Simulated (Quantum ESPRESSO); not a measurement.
## Strain and the band edges of RbBr

What does a small strain do to the gap and valleys of RbBr?

Main program and level: Quantum ESPRESSO 7.5; DFT PBE, scalar-relativistic, plane waves, PseudoDojo norm-conserving pseudopotentials.

The database entry behind the starting cell differs from later determinations by our own check (about 0.5 % short), so it need not match the best structure at ambient conditions.

### Step 1. The structure

It takes space group Fm-3m (No. 225, cubic). Conventional cell: a = 6.854 Å, b = 6.854 Å, c = 6.854 Å, α = 90.00°, β = 90.00°, γ = 90.00°. Rb has 6 Br at 3.43 Å nearest. Nearest to Br lie 6 Rb at 3.43 Å. Farther neighbours and most contacts between anions are not listed.

Structure file:

```cif
data_structure
_symmetry_space_group_name_H-M 'P 1'
_symmetry_Int_Tables_number 1
_cell_length_a 4.8465
_cell_length_b 4.8465
_cell_length_c 4.8465
_cell_angle_alpha 60.000
_cell_angle_beta 60.000
_cell_angle_gamma 60.000
_cell_volume 80.50
loop_
_atom_site_label
_atom_site_type_symbol
_atom_site_fract_x
_atom_site_fract_y
_atom_site_fract_z
_atom_site_occupancy
Rb1 Rb 0.00000 0.00000 0.00000 1
Br2 Br 0.50000 0.50000 0.50000 1
```

### Step 2. Ground state

The self-consistent density of the unstrained cell, on which its band runs build.

Contents of scf.in:

```
 &control
    calculation='scf',
    prefix='x',
    outdir='./tmp',
    pseudo_dir='./pseudo',
    tprnfor=.true.,
    tstress=.true.,
 /
 &system
    ibrav=0,
    nat=2,
    ntyp=2,
    ecutwfc=46.0,
    occupations='fixed',
    nbnd=10,
 /
 &electrons
    conv_thr=1.0d-12,
    mixing_beta=0.7,
    electron_maxstep=100,
 /
ATOMIC_SPECIES
 Rb     85.4678  Rb.upf
 Br     79.9040  Br.upf
CELL_PARAMETERS angstrom
     0.000000000    3.427000000    3.427000000
     3.427000000    0.000000000    3.427000000
     3.427000000    3.427000000    0.000000000
ATOMIC_POSITIONS crystal
 Rb     0.000000000   0.000000000   0.000000000
 Br     0.500000000   0.500000000   0.500000000
K_POINTS automatic
 6 6 6 0 0 0
```

Run with:

```
$ OMP_NUM_THREADS=1 mpirun -n 4 pw.x -nk 4 -in scf.in > scf.out
```

Log:

```text
Program PWSCF v.7.5

     This program is part of the open-source Quantum ESPRESSO suite
     for quantum simulation of materials; please cite
         "P. Giannozzi et al., J. Phys.:Condens. Matter 21 395502 (2009);
         "P. Giannozzi et al., J. Phys.:Condens. Matter 29 465901 (2017);
         "P. Giannozzi et al., J. Chem. Phys. 152 154105 (2020);
     in publications or presentations arising from this work. More details at

     Message from routine setup:
[...]
Total force =     0.000000     Total SCF correction =     0.000000

     Computing stress (Cartesian axis) and pressure

          total   stress  (Ry/bohr**3)                   (kbar)     P=        9.57
   0.00006504  -0.00000000   0.00000000            9.57       -0.00        0.00
  -0.00000000   0.00006504  -0.00000000           -0.00        9.57       -0.00
   0.00000000  -0.00000000   0.00006504            0.00       -0.00        9.57

     Writing all to output data dir ./tmp/x.save/ :
     XML data file, charge density, pseudopotentials, collected wavefunctions

   JOB DONE.
[key lines of the parts left out:]
!    total energy              =     -85.73265977 Ry
convergence has been achieved in  11 iterations
```

The job ended after 3.4 s (4 MPI ranks of Intel Xeon Platinum 8559C (Emerald Rapids), shared host; peak memory 0.08 GiB; 13 s of CPU time).

Numbers from this step:

```
free energy                  : -1166.4523 eV
energy per atom              : -583.2261 eV
volume per atom              : 40.25 Å³
pressure                     : 0.9570 GPa
gap on the ground-state mesh : 4.365 eV
```

At this level the gap is 4.37 eV on the k-mesh of the self-consistent run, which can miss the band edges.

### Step 3. Effective masses

The curvature is taken from levels at small steps around each extremum, in 13 directions and at two step lengths.

Contents of bands.in:

```
 &control
  verbosity = 'high'
    calculation='bands',
    prefix='x',
    outdir='./tmp',
    pseudo_dir='./pseudo',
 /
 &system
  nbnd = 16
    ibrav=0,
    nat=2,
    ntyp=2,
    ecutwfc=46.0,
    occupations='fixed',
 /
 &electrons
  diago_full_acc = .true.
  diago_thr_init = 1.0d-9
    conv_thr=1.0d-12,
    mixing_beta=0.7,
    electron_maxstep=100,
 /
ATOMIC_SPECIES
 Rb     85.4678  Rb.upf
 Br     79.9040  Br.upf
CELL_PARAMETERS angstrom
     0.000000000    3.427000000    3.427000000
     3.427000000    0.000000000    3.427000000
     3.427000000    3.427000000    0.000000000
ATOMIC_POSITIONS crystal
 Rb     0.000000000   0.000000000   0.000000000
 Br     0.500000000   0.500000000   0.500000000
K_POINTS crystal
 106
   0.000000000  0.000000000  0.000000000 1
   0.000000000  0.004363392  0.004363392 1
   0.004363392  0.000000000  0.004363392 1
   0.004363392  0.004363392  0.000000000 1
   0.003085384  0.003085384  0.006170768 1
  -0.003085384  0.003085384  0.000000000 1
   0.003085384  0.006170768  0.003085384 1
  -0.003085384  0.000000000  0.003085384 1
      [... 98 more points cut here ...]
```

Run with:

```
$ OMP_NUM_THREADS=1 mpirun -n 4 pw.x -nk 4 -in bands.in > bands.out
```

Log:

```text
[banner, memory and clock lines left out]
Program PWSCF v.7.5

     Atomic positions and unit cell read from directory:
     ./tmp/x.save/

     Message from routine setup:
     using ibrav=0 with symmetry is DISCOURAGED, use correct ibrav instead

     G-vector sticks info

     bravais-lattice index     =            0
     lattice parameter (alat)  =       9.1586  a.u.
     unit-cell volume          =     543.2114 (a.u.)^3
     number of atoms/cell      =            2
     number of atomic types    =            2
     number of electrons       =        16.00
[...]
k = 0.0062-0.0000 0.0000 (  2837 PWs)   bands (ev):

   -23.1535 -10.9148  -7.2250  -7.2250  -7.2249   1.2669   1.2673   1.2673
[...]
k =-0.0000 0.0062 0.0000 (  2837 PWs)   bands (ev):

[...]
k =-0.0000-0.0000 0.0062 (  2837 PWs)   bands (ev):

[...]
[... levels at further points cut ...]
          k = 0.0134-0.0134-0.0134 (  2819 PWs)   bands (ev):

   -23.1535 -10.9149  -7.2250  -7.2250  -7.2248   1.2627   1.2660   1.2660
     5.6421   8.5517   8.5590   8.5590   9.4492   9.4492  12.2473  16.9735

     XML data file, pseudopotentials, collected wavefunctions
```

It took 11 s on 4 MPI ranks; peak memory 0.08 GiB; 44 s of CPU time.

This step gave:

* gap: 4.365 eV
* least direct gap at the extrema: 4.365 eV

Principal masses from central differences at 0.008 and 0.03 1/Å; none where several bands meet, where no mass tensor could be fitted or where the gap at the point is too small for a parabola; 0.04 and 0.08 1/Å away from Γ, extrapolated to zero step, since the plane-wave count jumps with k. Band extrema:

```
      band  point  k1  k2  k3  valleys in the zone  degeneracy  E - E_VBM (eV)  direct gap there (eV)  m1 (m_e)  m2 (m_e)  m3 (m_e)  DOS mass of one valley (m_e)  conductivity mass (m_e)  non-parabolicity (1/eV)
conduction      Γ   0   0   0                    1           1           4.365                  4.365     0.372     0.372     0.372                         0.372                    0.372                        -
   valence      Γ   0   0   0                    1           3               0                  4.365         -         -         -                             -                        -                        -
```

The refined gap is 4.365 eV, within a few meV of the value on the ground-state mesh. The valence top is threefold here, which spin–orbit coupling would split.

### Step 4. Ground state of the strained cell: uniform, +1 %

Uniform scaling of the cell gives the volume potentials and the stiffness against it.

The cell differs from the one that the last finished run ended in (a 4.847 → 4.895 Å, b 4.847 → 4.895 Å, c 4.847 → 4.895 Å).

scf.in, as its differences from that of step 2:

```diff
@@ -17,3 +17,3 @@
  &electrons
-    conv_thr=1.0d-12,
+    conv_thr=1.0d-10,
     mixing_beta=0.7,
@@ -25,5 +25,5 @@
 CELL_PARAMETERS angstrom
-     0.000000000    3.427000000    3.427000000
-     3.427000000    0.000000000    3.427000000
-     3.427000000    3.427000000    0.000000000
+     0.000000000    3.461270000    3.461270000
+     3.461270000    0.000000000    3.461270000
+     3.461270000    3.461270000    0.000000000
 ATOMIC_POSITIONS crystal
```

Run with:

```
$ OMP_NUM_THREADS=1 mpirun -n 4 pw.x -nk 4 -in scf.in > scf.out
```

Log:

```text
[banner, memory and clock lines left out]
Program PWSCF v.7.5

     Message from routine setup:
     using ibrav=0 with symmetry is DISCOURAGED, use correct ibrav instead

     G-vector sticks info

     bravais-lattice index     =            0
     lattice parameter (alat)  =       9.2502  a.u.
     unit-cell volume          =     559.6713 (a.u.)^3
     number of atoms/cell      =            2
     number of atomic types    =            2
     number of electrons       =        16.00
[...]
atom    2 type  2   force =     0.00000000    0.00000000    0.00000000

     Total force =     0.000000     Total SCF correction =     0.000000

     Computing stress (Cartesian axis) and pressure

          total   stress  (Ry/bohr**3)                   (kbar)     P=        4.96
   0.00003371  -0.00000000  -0.00000000            4.96       -0.00       -0.00
  -0.00000000   0.00003371  -0.00000000           -0.00        4.96       -0.00
  -0.00000000  -0.00000000   0.00003371           -0.00       -0.00        4.96

     XML data file, charge density, pseudopotentials, collected wavefunctions
[key lines of the parts left out:]
!    total energy              =     -85.73349640 Ry
convergence has been achieved in   9 iterations
```

It took 3.2 s on 4 MPI ranks; peak memory 0.25 GiB.

The run ends at a pressure of 0.50 GPa.

### Step 5. Strained cell: uniform, +1 %

The levels at the band extrema in this cell.

Contents of bands.in:

```
 &control
  verbosity = 'high'
    calculation='bands',
    prefix='x',
    outdir='./tmp',
    pseudo_dir='./pseudo',
 /
 &system
  nbnd = 16
    ibrav=0,
    nat=2,
    ntyp=2,
    ecutwfc=46.0,
    occupations='fixed',
 /
 &electrons
  diago_full_acc = .true.
  diago_thr_init = 1.0d-9
    conv_thr=1.0d-10,
    mixing_beta=0.7,
    electron_maxstep=100,
 /
ATOMIC_SPECIES
 Rb     85.4678  Rb.upf
 Br     79.9040  Br.upf
CELL_PARAMETERS angstrom
     0.000000000    3.461270000    3.461270000
     3.461270000    0.000000000    3.461270000
     3.461270000    3.461270000    0.000000000
ATOMIC_POSITIONS crystal
 Rb     0.000000000   0.000000000   0.000000000
 Br     0.500000000   0.500000000   0.500000000
K_POINTS crystal
 2
   0.000000000  0.000000000  0.000000000 1
   0.000000000  0.000000000  0.000000000 1
```

Run with:

```
$ OMP_NUM_THREADS=1 mpirun -n 4 pw.x -nk 4 -in bands.in > bands.out
```

Log:

```text
[banner, memory and clock lines left out]
Program PWSCF v.7.5

     Atomic positions and unit cell read from directory:
     ./tmp/x.save/

     Message from routine setup:
     using ibrav=0 with symmetry is DISCOURAGED, use correct ibrav instead

     Message from routine divide_et_impera:
     suboptimal parallelization: some nodes have no k-points

     G-vector sticks info

     bravais-lattice index     =            0
     lattice parameter (alat)  =       9.2502  a.u.
     unit-cell volume          =     559.6713 (a.u.)^3
     number of atoms/cell      =            2
[...]
Band Structure Calculation
     Davidson diagonalization with overlap

     Computing kpt #:     1  of     1 on this pool

     ethr =  1.00E-09,  avg # of iterations = 38.0

     End of band structure calculation

          k = 0.0000 0.0000 0.0000 (  2891 PWs)   bands (ev):

   -23.4167 -11.0852  -7.4854  -7.4854  -7.4854   1.0682   1.0682   1.0682
     5.3586   8.3456   8.3456   8.3456   9.2141   9.2141  11.9638  16.6833

          k = 0.0000 0.0000 0.0000 (  2891 PWs)   bands (ev):

   -23.4167 -11.0852  -7.4854  -7.4854  -7.4854   1.0682   1.0682   1.0682
     5.3586   8.3456   8.3456   8.3456   9.2141   9.2141  11.9638  16.6833

     XML data file, pseudopotentials, collected wavefunctions
```

Wall time 1.6 s (4 MPI ranks); peak memory 0.25 GiB; 5.8 s of CPU time.

From the highest filled level of the list; bands 1 to 8 are filled. Levels at the listed points:

```
k1  k2  k3  band 6 (eV)  band 7 (eV)  band 8 (eV)  band 9 (eV)  band 10 (eV)  band 11 (eV)
 0   0   0            0            0            0         4.29         7.277         7.277
 0   0   0            0            0            0         4.29         7.277         7.277
```

### Step 6. Ground state of the strained cell: uniform, -1 %

The opposite sign, so that central differences cancel the even orders.

The cell differs from the one that the last finished run ended in (a 4.895 → 4.798 Å, b 4.895 → 4.798 Å, c 4.895 → 4.798 Å).

scf.in, as its differences from that of step 4:

```diff
@@ -25,5 +25,5 @@
 CELL_PARAMETERS angstrom
-     0.000000000    3.461270000    3.461270000
-     3.461270000    0.000000000    3.461270000
-     3.461270000    3.461270000    0.000000000
+     0.000000000    3.392730000    3.392730000
+     3.392730000    0.000000000    3.392730000
+     3.392730000    3.392730000    0.000000000
 ATOMIC_POSITIONS crystal
```

Run with:

```
$ OMP_NUM_THREADS=1 mpirun -n 4 pw.x -nk 4 -in scf.in > scf.out
```

Log:

```text
[banner, memory and clock lines left out]
Program PWSCF v.7.5

     Message from routine setup:
     using ibrav=0 with symmetry is DISCOURAGED, use correct ibrav instead

     G-vector sticks info

     bravais-lattice index     =            0
     lattice parameter (alat)  =       9.0670  a.u.
     unit-cell volume          =     527.0775 (a.u.)^3
     number of atoms/cell      =            2
     number of atomic types    =            2
     number of electrons       =        16.00
[...]
atom    2 type  2   force =     0.00000000    0.00000000    0.00000000

     Total force =     0.000000     Total SCF correction =     0.000000

     Computing stress (Cartesian axis) and pressure

          total   stress  (Ry/bohr**3)                   (kbar)     P=       14.92
   0.00010139  -0.00000000  -0.00000000           14.92       -0.00       -0.00
  -0.00000000   0.00010139  -0.00000000           -0.00       14.92       -0.00
  -0.00000000  -0.00000000   0.00010139           -0.00       -0.00       14.92

     XML data file, charge density, pseudopotentials, collected wavefunctions
[key lines of the parts left out:]
!    total energy              =     -85.73129287 Ry
convergence has been achieved in   9 iterations
```

Elapsed: 3.1 s, on 4 MPI ranks; peak memory 0.25 GiB; 12 s of CPU time.

The run ends at a pressure of 1.49 GPa.

### Step 7. Strained cell: uniform, -1 %

bands.in, as its differences from that of step 5:

```diff
@@ -26,5 +26,5 @@
 CELL_PARAMETERS angstrom
-     0.000000000    3.461270000    3.461270000
-     3.461270000    0.000000000    3.461270000
-     3.461270000    3.461270000    0.000000000
+     0.000000000    3.392730000    3.392730000
+     3.392730000    0.000000000    3.392730000
+     3.392730000    3.392730000    0.000000000
 ATOMIC_POSITIONS crystal
```

Run with:

```
$ OMP_NUM_THREADS=1 mpirun -n 4 pw.x -nk 4 -in bands.in > bands.out
```

Log:

```text
[banner, memory and clock lines left out]
Program PWSCF v.7.5

     Atomic positions and unit cell read from directory:
     ./tmp/x.save/

     Message from routine setup:
     using ibrav=0 with symmetry is DISCOURAGED, use correct ibrav instead

     Message from routine divide_et_impera:
     suboptimal parallelization: some nodes have no k-points

     G-vector sticks info

     bravais-lattice index     =            0
     lattice parameter (alat)  =       9.0670  a.u.
     unit-cell volume          =     527.0775 (a.u.)^3
     number of atoms/cell      =            2
[...]
Band Structure Calculation
     Davidson diagonalization with overlap

     Computing kpt #:     1  of     1 on this pool

     ethr =  1.00E-09,  avg # of iterations = 52.0

     End of band structure calculation

          k = 0.0000 0.0000 0.0000 (  2733 PWs)   bands (ev):

   -22.8821 -10.7362  -6.9562  -6.9562  -6.9562   1.4770   1.4770   1.4770
     5.9209   8.7708   8.7708   8.7708   9.6813   9.6813  12.5103  17.5436

          k = 0.0000 0.0000 0.0000 (  2733 PWs)   bands (ev):

   -22.8821 -10.7362  -6.9562  -6.9562  -6.9562   1.4770   1.4770   1.4770
     5.9209   8.7708   8.7708   8.7708   9.6813   9.6813  12.5103  17.5436

     XML data file, pseudopotentials, collected wavefunctions
```

Elapsed: 1.7 s, on 4 MPI ranks; peak memory 0.25 GiB; 5.8 s of CPU time.

From the highest filled level of the list; bands 1 to 8 are filled. Levels at the listed points:

```
k1  k2  k3  band 6 (eV)  band 7 (eV)  band 8 (eV)  band 9 (eV)  band 10 (eV)  band 11 (eV)
 0   0   0            0            0            0        4.444         7.294         7.294
 0   0   0            0            0            0        4.444         7.294         7.294
```

### Step 8. Ground state of the strained cell: along z, +1 %

A stretch along z lowers the symmetry: it can split degenerate edges and shift valleys on the z axis against those on x and y.

The cell differs from the one that the last finished run ended in (a 4.798 → 4.871 Å, b 4.798 → 4.871 Å, c 4.798 → 4.847 Å, γ 60.0 → 59.7°).

scf.in, as its differences from that of step 6:

```diff
@@ -25,5 +25,5 @@
 CELL_PARAMETERS angstrom
-     0.000000000    3.392730000    3.392730000
-     3.392730000    0.000000000    3.392730000
-     3.392730000    3.392730000    0.000000000
+     0.000000000    3.427000000    3.461270000
+     3.427000000    0.000000000    3.461270000
+     3.427000000    3.427000000    0.000000000
 ATOMIC_POSITIONS crystal
```

Run with:

```
$ OMP_NUM_THREADS=1 mpirun -n 4 pw.x -nk 4 -in scf.in > scf.out
```

Log:

```text
[banner, memory and clock lines left out]
Program PWSCF v.7.5

     Message from routine setup:
     using ibrav=0 with symmetry is DISCOURAGED, use correct ibrav instead

     G-vector sticks info

     bravais-lattice index     =            0
     lattice parameter (alat)  =       9.2045  a.u.
     unit-cell volume          =     548.6436 (a.u.)^3
     number of atoms/cell      =            2
     number of atomic types    =            2
     number of electrons       =        16.00
[...]
atom    2 type  2   force =     0.00000000    0.00000000    0.00000000

     Total force =     0.000000     Total SCF correction =     0.000000

     Computing stress (Cartesian axis) and pressure

          total   stress  (Ry/bohr**3)                   (kbar)     P=        8.01
   0.00006143  -0.00000000   0.00000000            9.04       -0.00        0.00
  -0.00000000   0.00006143   0.00000000           -0.00        9.04        0.00
  -0.00000000   0.00000000   0.00004043           -0.00        0.00        5.95

     XML data file, charge density, pseudopotentials, collected wavefunctions
[key lines of the parts left out:]
!    total energy              =     -85.73295514 Ry
convergence has been achieved in   9 iterations
```

The job ended after 4.4 s (4 MPI ranks; peak memory 0.25 GiB).

The run ends at a pressure of 0.80 GPa.

### Step 9. Strained cell: along z, +1 %

bands.in, as its differences from that of step 7:

```diff
@@ -26,5 +26,5 @@
 CELL_PARAMETERS angstrom
-     0.000000000    3.392730000    3.392730000
-     3.392730000    0.000000000    3.392730000
-     3.392730000    3.392730000    0.000000000
+     0.000000000    3.427000000    3.461270000
+     3.427000000    0.000000000    3.461270000
+     3.427000000    3.427000000    0.000000000
 ATOMIC_POSITIONS crystal
```

Run with:

```
$ OMP_NUM_THREADS=1 mpirun -n 4 pw.x -nk 4 -in bands.in > bands.out
```

Log:

```text
[banner, memory and clock lines left out]
Program PWSCF v.7.5

     Atomic positions and unit cell read from directory:
     ./tmp/x.save/

     Message from routine setup:
     using ibrav=0 with symmetry is DISCOURAGED, use correct ibrav instead

     Message from routine divide_et_impera:
     suboptimal parallelization: some nodes have no k-points

     G-vector sticks info

     bravais-lattice index     =            0
     lattice parameter (alat)  =       9.2045  a.u.
     unit-cell volume          =     548.6436 (a.u.)^3
     number of atoms/cell      =            2
[...]
Band Structure Calculation
     Davidson diagonalization with overlap

     Computing kpt #:     1  of     1 on this pool

     ethr =  1.00E-09,  avg # of iterations = 72.0

     End of band structure calculation

          k = 0.0000 0.0000 0.0000 (  2871 PWs)   bands (ev):

   -23.2416 -10.9724  -7.3127  -7.3127  -7.3115   1.1931   1.2037   1.2037
     5.5401   8.4454   8.5044   8.5044   9.3420   9.3921  12.1431  16.9258

          k = 0.0000 0.0000 0.0000 (  2871 PWs)   bands (ev):

   -23.2416 -10.9724  -7.3127  -7.3127  -7.3115   1.1931   1.2037   1.2037
     5.5401   8.4454   8.5044   8.5044   9.3420   9.3921  12.1431  16.9258

     XML data file, pseudopotentials, collected wavefunctions
```

It took 1.7 s on 4 MPI ranks; peak memory 0.25 GiB; 5.9 s of CPU time.

From the highest filled level of the list; bands 1 to 8 are filled. Levels at the listed points:

```
k1  k2  k3  band 6 (eV)  band 7 (eV)  band 8 (eV)  band 9 (eV)  band 10 (eV)  band 11 (eV)
 0   0   0      -0.0106            0            0        4.336         7.242         7.301
 0   0   0      -0.0106            0            0        4.336         7.242         7.301
```

[end of part 1 of 2]

[Launcher and loader lines and one remark on files are left out of these logs.]

[Logs are printed without paths, hosts, clocks, repeated set-up lines and the standing remarks that a program may print on its own settings, such as how far it seeks lower states.]

[Hosts, paths, dates, database ids (printed as entryN), source tags and the programs' standing remarks are cut or masked in the printed files.]
